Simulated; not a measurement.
# Ca_Al (0) in a 54-atom cell of AlN (F-43m), part 2 of 2

How does the lattice of AlN (F-43m) respond to Ca_Al at charge 0, and which states lie at the filling edge? The model is a cell of 54 host atoms with 1 Al taken out and 1 Ca put in.

Plane-wave PAW DFT, r2SCAN; relaxation and single points of a defect supercell.

So far: Starting point; Geometry, r2SCAN.

### Step 3. Single point

Level of this step: plane-wave PAW DFT, r2SCAN; single point of a neutral defect supercell on the structure relaxed with r2SCAN; PAW set soft_1.

The relaxed structure is kept and the sampling changed to a 2×2×2 shifted mesh. This run also reports how far each state near the gap is spread, and the spin density at the nuclei.

The sampling is now a 2×2×2 shifted mesh.

q0_M1.point/input.yaml

```yaml
crystal:
  checkpoint: "../q0_M1.relax.run"
  host: checkpoint
basis:
  ecutwfc: 500
  xc_grid: 2
hamiltonian:
  xc: r2scan
  pseudopotentials: { kind: paw, paw: { folder: soft_1 } }
kpoints:
  mp_grid: { grid: [2, 2, 2], shift: [0.5, 0.5, 0.5] }
magnetization:
  spin_polarized: true
  initial_magnetization: 1
  spin_locking: { lock_magnetization: hard }
scf:
  occupations: { method: fermi_dirac, width: 0.01 }
  max_iter: 80
output:
  forces: true
  eigenvalues: true
  charged_corrections:
    epsilon: 4.64
    static_epsilon: 8.51
    defect_position: [0.333333, 0.666667, 0.666667]
  eigenstates: { localisation: true }
  populations: true
  efg: {}
checkpoint:
  read: "../q0_M1.relax.run"
  write: "../q0_M1.point.run"
  compress: false
  write_wavefunctions: false
  write_every: 100000
```

On the command line:

```console
dft run input.yaml --threads 4 --pin off --max-ram 7536MiB --backend cpu --events-out ev --progress --plain --runs-dir out
```

Numbers of over 12 decimals in the logs are rounded to 6 here.

Log:

```text
[...]
crystal.checkpoint: the structure is that of <dir>, a `relax` run, at its step 22: its result, under r2scan at a charge of 0 e; 54 atoms read, 0 with a starting moment; crystal.structure_sha256 for this input is
[...]
Crystal: 54 atoms, lattice volume = 563.102 Å³
Basis set: ecut = 500 eV, 14331 PW (Γ), exchange–correlation on 144×144×144 points (8 copies of the dense FFT grid, shifted against one another)
Bands: 166, of which v1, the nominal top of the filled ones, is band 112 counted from 1 (111 counted from 0)
Symmetry: 1 space group operations
[...]
k-points: 4 of 8 (time reversal used)
[...]
Stability of the state it starts from, as read at its close in the collinear treatment: not read, because the mixer in use, unlike msr1, does not test its closes by its own steps (another_mixer); its run was given moments
Starting moments: Σ|m| = 1 μB on 54 of 54 sites; this step starts from the density that it was given
[...]
SCF iter  11: F=-26344.052018 eV  HF=-26344.052018 eV  |F-HF|=7.17e-10  |Δ(HF+E_count)|=   4.28e-8  Δρ=1.07e-6 (↑9.80e-7 ↓1.07e-6)  dr2=1.38e-8  dr2_τ=2.83e-10  dr2_m=6.37e-10  M=1.000 μB ∫|m|=1.140 μB  ethr=4.48e-11  ⟨swp⟩=12.1  Hψ=6825  notcnv=0
SCF 1 converged in 11 iterations: F = -26344.052018 eV  dr2 = 1.38e-8
[...]
this state was not tested for a lower state beside it, because the mixer in use, unlike msr1, does not test its closes by its own steps (another_mixer; see scf.mixing.algorithm and scf.lower_state_search)
SCF converged after 11 iterations
Magnetization: 1.0000 μB (112.0000 up, 111.0000 down)
Absolute magnetization: 1.1428 μB (∫|ρ↑−ρ↓|, with the PAW one-centre terms)
[...]
Per-site moments (μB) at R_I (Å): [(-1.8366607036817826e-5, 0.779244), (-0.000293922, 0.779296), (5.006122269054811e-6, 0.779296), [... 51 left out ...]
Free energy (F): -26344.052018 eV
[...]
Internal energy: -26344.052018 eV  (E = F + TS)
E sigma→0 (E₀):  -26344.052018 eV
Entropy (-TS):   -0.000000 eV (-0.000 meV/atom)
Fermi energy:    7.755289 (↑ 9.346900, ↓ 7.755289) eV
[...]
--- Forces (eV/Å), atoms counted from 1 ---
  atom   1  Al     0.04166634     0.04705564     0.04588517
  atom   2  N     -0.04483574    -0.04784284    -0.04483322
  [... 10 atoms left out ...]
  atom  13  Al     0.03536566     0.00099752     0.02367588
  [... 4 atoms left out ...]
  atom  18  N     -0.08868739    -0.13131671     0.03802101
  [... 4 atoms left out ...]
  atom  23  Al     0.10223348    -0.04930068     0.09047361
  [... 1 atom left out ...]
  atom  25  Al     0.00289447     0.03813051     0.02211705
  [... 4 atoms left out ...]
  atom  30  N     -0.12788753    -0.08730796     0.03643595
  atom  31  Al     0.08207925     0.08447810    -0.06122895
  [... 2 atoms left out ...]
  atom  34  N     -0.01647470    -0.01679771    -0.12877890
  atom  35  Ca     0.14034176     0.14548178     0.08689437
  atom  36  N     -0.06382466    -0.06420142    -0.09560248
  [... 16 atoms left out ...]
  atom  53  Al    -0.05293148     0.10271964     0.08728319
  [... 1 atom left out ...]
  max |Σ_I F_I| component: 4.02e-2 eV/Å
--- PAW observables at the nuclei: V_zz in 10²¹ V/m², potentials from the cell's mean, atoms counted from 1 ---
  [... 24 lines on atoms farther from the defect left out ...]
  atom  13  Al V_zz =    -1.443457   η = 0.1223   by run symmetry: allowed
            electrostatic potential = -1231.349775 V   contact ρ = 10108.303051 e/Å³   contact ρ_s (e/Å³): all electrons -0.017643, valence -0.019981
  [... 8 lines on atoms farther from the defect left out ...]
  atom  18  N  V_zz =    -2.309527   η = 0.0212   by run symmetry: allowed
[...]
atom  23  Al V_zz =    +1.126688   η = 0.8030   by run symmetry: allowed
[...]
atom  25  Al V_zz =    -1.444233   η = 0.1241   by run symmetry: allowed
[...]
atom  30  N  V_zz =    -2.317954   η = 0.0188   by run symmetry: allowed
[...]
atom  31  Al V_zz =    -1.474140   η = 0.1042   by run symmetry: allowed
[...]
atom  34  N  V_zz =    +6.258670   η = 0.0250   by run symmetry: allowed
[...]
atom  35  Ca V_zz =    +2.036530   η = 0.5282   by run symmetry: allowed
[...]
atom  36  N  V_zz =    -2.234399   η = 0.0323   by run symmetry: allowed
[...]
atom  53  Al V_zz =    +1.128370   η = 0.8045   by run symmetry: allowed
[...]
--- Band table (eV; the first three rows and the last of 8) ---
[...]
[... further k-points left out ...]
--- Löwdin populations: 54 sites ---
  site symbol       q [e]    m [muB]
     0     Al      1.8895    -0.0001
     1      N      6.0447    -0.0004
  [... 10 atoms left out ...]
    12     Al      1.9136    -0.0035
  [... 4 atoms left out ...]
    17      N      6.1602     0.0636
  [... 4 atoms left out ...]
    22     Al      1.9166    -0.0011
  [... 1 atom left out ...]
    24     Al      1.9136    -0.0034
  [... 4 atoms left out ...]
    29      N      6.1606     0.0624
    30     Al      1.9122    -0.0023
  [... 2 atoms left out ...]
    33      N      5.9051     0.6464
    34     Ca      8.1633     0.0102
    35      N      6.1651     0.0441
  [... 16 atoms left out ...]
    52     Al      1.9166    -0.0011
  [... 1 atom left out ...]
  spilling = 0.008863 (of n_electrons = 223.000000)
```

It took 1.9 min on 4 threads of Arm Neoverse V1, shared host; peak memory 3 GiB; 7.5 min of CPU time.

Reading the cycles: dr2 is the Hartree energy of the density residual (eV), the measure of convergence; HF is the Harris–Foulkes estimate of the energy, which meets the free energy F at convergence.

Under r2SCAN at a 2×2×2 shifted mesh the largest force component on this structure is 0.15 eV/Å, so it isn't at rest in these settings.

States next to the filling edge at the first k-point, on the run's own zero (eigenstates.tsv). The participation number counts the atoms that a state is spread over, of 54; bands count from 0.

```csv
spin,band,energy (eV),occupation,participation,largest share on,share
down,105,6.580,1.00,27.1,N30,0.08
down,106,6.580,1.00,27.3,N36,0.08
down,107,6.760,1.00,26.1,N48,0.07
down,108,6.766,1.00,30.2,N48,0.05
down,109,7.352,1.00,4.4,N36,0.45
down,110,7.553,1.00,5.0,N18,0.30
down,111,8.017,0.00,3.7,N34,0.49
down,112,11.902,0.00,47.9,Ca35,0.05
down,113,12.037,0.00,48.7,Ca35,0.04
down,114,12.050,0.00,48.9,Ca35,0.03
down,115,12.198,0.00,53.1,N4,0.02
up,106,6.559,1.00,28.8,N36,0.06
up,107,6.735,1.00,28.6,N48,0.06
up,108,6.746,1.00,25.5,N6,0.08
up,109,6.904,1.00,11.9,N36,0.19
up,110,7.258,1.00,5.9,N36,0.35
up,111,7.406,1.00,5.2,N18,0.30
up,112,11.889,0.00,47.5,Ca35,0.05
up,113,12.032,0.00,48.6,Ca35,0.04
up,114,12.036,0.00,48.7,Ca35,0.04
up,115,12.171,0.00,53.0,N4,0.02
up,116,12.665,0.00,40.4,Ca35,0.08
```

Under r2SCAN at the first k-point of a 2×2×2 shifted mesh, the highest filled state is spin down, spread over 5 of 54 atoms, and the lowest empty one, 0.46 eV above it, is spin down, spread over 4 of 54 atoms.

Valence electrons by atom (Löwdin), nearest atoms first, with the excess over far atoms of the same element, which can also hold differences between inequivalent host sites (the log counts sites from 0):

```csv
atom,distance from the centre (Å),electrons,excess
Ca35,0.15,8.163,-
N36,2.09,6.165,0.118
N18,2.12,6.160,0.113
N30,2.13,6.161,0.113
N34,2.32,5.905,-0.142
Al31,3.08,1.912,0.027
Al23,3.10,1.917,0.032
Al53,3.10,1.917,0.032
```

The largest moments in the atoms' spheres: N34 0.45, N50 0.06, N20 0.06, N32 0.05, N18 0.04, N30 0.04 μB.

Contact couplings A = (2/3) μ0 ge μB gN μN ρs / (2S h), for each element's most abundant magnetic isotope:

```
atom  isotope  distance from the centre (Å)  contact spin density (e/Å³)  A (MHz)
 N34      14N                          2.32                        0.685     32.8
Al51     27Al                          3.18                       -0.139    -24.1
Al21     27Al                          3.18                       -0.139    -24.0
Al33     27Al                          3.19                       -0.133    -23.0
Ca35     43Ca                          0.15                        0.202     -9.0
Al37     27Al                          5.35                      -0.0241     -4.2
Al49     27Al                          5.34                      -0.0208     -3.6
Al19     27Al                          5.34                      -0.0207     -3.6
Al13     27Al                          3.11                      -0.0176     -3.0
Al25     27Al                          3.11                      -0.0172     -3.0
```

From the caveats of place-levels on the r2SCAN run of this state at a 2×2×2 shifted mesh, each cut to its opening words:

- charge 0 (1 μB): its alignment with the host at atomic sites is doubtful: the mean over the far sites moves by +0.1535 eV from their farther parts to their nearer, more than [...]
- charge 0 (1 μB): flagged: stability check not made

### Step 4. Outcome

```yaml
charge: 0
total_moment: 1.00 μB, locked in the input
energy_gained_in_the_first_finished_relaxation_of_this_state_as_set_up: 5.45 eV, from the randomly displaced start
largest_displacement_from_the_ideal_sites: 0.43 Å
neighbours_of_ca35: N 2.16, N 2.16, N 2.18, N 2.18, Al 3.05, Al 3.08, Al 3.08, Al 3.09, Al 3.09, Al 3.12, Al 3.12 Å
move_of_ca35_off_its_site: 0.16 Å
highest_filled_state_at_the_first_k_point: spin down, spread over 5 of 54 atoms
lowest_empty_state_at_the_first_k_point: 0.46 eV above it, spin down, spread over 4 of 54 atoms
largest_moment_in_an_atom_s_sphere: 0.45 μB on N34
largest_contact_hyperfine_coupling: 33 MHz (14N, N34)
```

What this shows: At charge 0 the cell relaxes by 5.45 eV from its start (a figure that depends in part on that start) in its first finished relaxation; after the last one (r2SCAN) atoms stand up to 0.43 Å from the ideal sites; at the first k-point the highest filled state is spread over 5 of 54 atoms and the lowest empty one lies 0.46 eV above it. place-levels (r2SCAN) holds charge 0 at 1 μB, and puts (+1/0) at 0.45 eV and (0/−1) at 1.10 eV above the valence top, with a gap of 3.92 eV. The energy fell by 5.448 eV from the randomly displaced start; against the sites as typed, N34 ends farthest off, by 0.43 Å, once the mean shift is taken out. What this leaves open: r2SCAN makes the gap too small and tends to spread out bound carriers; force components of up to 0.15 eV/Å remain in a run at the final settings.

[Logs are printed without paths, hosts, clocks, repeated set-up lines and the standing remarks that a program may print on its own settings, such as how far it seeks lower states.]

[Hosts, paths, dates, database ids (printed as entryN), source tags and the programs' standing remarks are cut or masked in the printed files.]

[A defect's name tells the site on which it was built; relaxed atoms can leave that site.]

[For some hosts the program warned that the k-mesh of the response run may be too coarse for force constants and the static dielectric constant; such warnings are not shown here.]
